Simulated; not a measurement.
## Amorphous Si (76 atoms): a reference run and its variants

Density of this cell: 2.32 g/cm³. The cell holds 76 atoms: 76 Si. Its edges and angles: a = 11.521 Å, b = 11.521 Å, c = 11.521 Å, α = 90.0°, β = 90.0°, γ = 90.0°. 76 atoms (76 Si) placed at random at 2.32 g/cm³, melted at 3500 K for 10 ps at fixed volume with the Tersoff potential (Tersoff, Phys. Rev. B 39, 5566 (1989)). Quenched from 3100 K to 500 K at 10 K/ps and fixed volume, annealed at 900 K for 50 ps, held 5 ps.

Geometry: as built.

Reference run: Kohn-Sham DFT, PBE, PAW (set soft_2), plane waves, cutoff 420 eV, Γ point, gaussian smearing of 0.025 eV.

| Item | Value |
| --- | --- |
| r.m.s. force component | 0.6032 eV/Å |
| pressure | -0.2113 GPa |
| gap (highest filled to lowest empty level) | 0.0968 eV |
| SCF cycles | 9 |
| time | 5 s on 4 threads of AMD EPYC 9B45 (Zen 5), shared host |

In doubt: the hybrid run may have settled on a false gap or state (in some of the runs), so the values of those runs are not to be relied on; a hybrid run on one k-point (in some of the runs), which bears on gaps, levels and energies.

Q: Estimate how much each variant changes the results, and its time and memory.
- functional HSE06
- functional r2SCAN (500 eV)
- functional LDA
- functional HSE06, support functions
- functional PBE0
- functional PBEsol
- functional B3LYP
- scf.convergence.dr2_threshold = 1e-08

Each row is set against the plane-wave reference (Kohn-Sham DFT, PBE, PAW (set soft_2), plane waves; r.m.s. force component 0.603 eV/Å). Energies are set beside the reference only for runs with its functional, potentials and electron count. Times are for 4 threads of AMD EPYC 9B45 (Zen 5), shared host. The reference's time includes grids, which some other runs skip.

| run | Δ force, r.m.s. (meV/Å) | share of r.m.s. force (%) | Δ energy (meV/atom) | Δ pressure (GPa) | Δ gap (eV) | cycles | time | host memory (GiB) |
| --- | --- | --- | --- | --- | --- | --- | --- | --- |
| reference | - | - | - | - | - | 9 | 5 s | 1.4 |
| functional HSE06 | 89.4 | 14.8 | - | -1.62 | 0.164 | 31 | 77 s | 3.2 |
| functional r2SCAN (500 eV) | 75.1 | 12.5 | - | -1.12 | 0.0049 | 11 | 21 s | 3.9 |
| functional LDA | 36.7 | 6.09 | - | -3.18 | -0.0049 | 8 | 6.1 s | 1.3 |
| functional HSE06, support functions | 89.4 | 14.8 | - | -1.62 | 0.164 | 11 | 1.7 min | 6.4 |
| functional PBE0 | 102 | 16.9 | - | -1.85 | 0.755 | 40 | 97 s | 3.2 |
| functional PBEsol | 19.9 | 3.30 | - | -1.87 | -2.0e-4 | 9 | 4.6 s | 1.4 |
| functional B3LYP | 152 | 25.2 | - | 1.51 | 0.591 | 31 | 82 s | 3.2 |
| scf.convergence.dr2_threshold = 1e-08 | 0.014 | 0.0024 | 0 | 0 | 0 | 10 | 4.7 s | 1.4 |

Among the changes of functional, dispersion, potentials or spin set against this reference that can be judged, functional r2SCAN (500 eV) moves the forces most, by 75 meV/Å r.m.s. (12 %). Left aside, for changing more than the model or being in doubt: functional HSE06 (89 meV/Å), functional HSE06, support functions (89 meV/Å), functional PBE0 (102 meV/Å) and functional B3LYP (152 meV/Å). The setting scf.convergence.dr2_threshold = 1e-08 changes forces by 0.014 meV/Å r.m.s. 

[Hosts, paths, dates, database ids (printed as entryN), source tags and the programs' standing remarks are cut or masked in the printed files.]
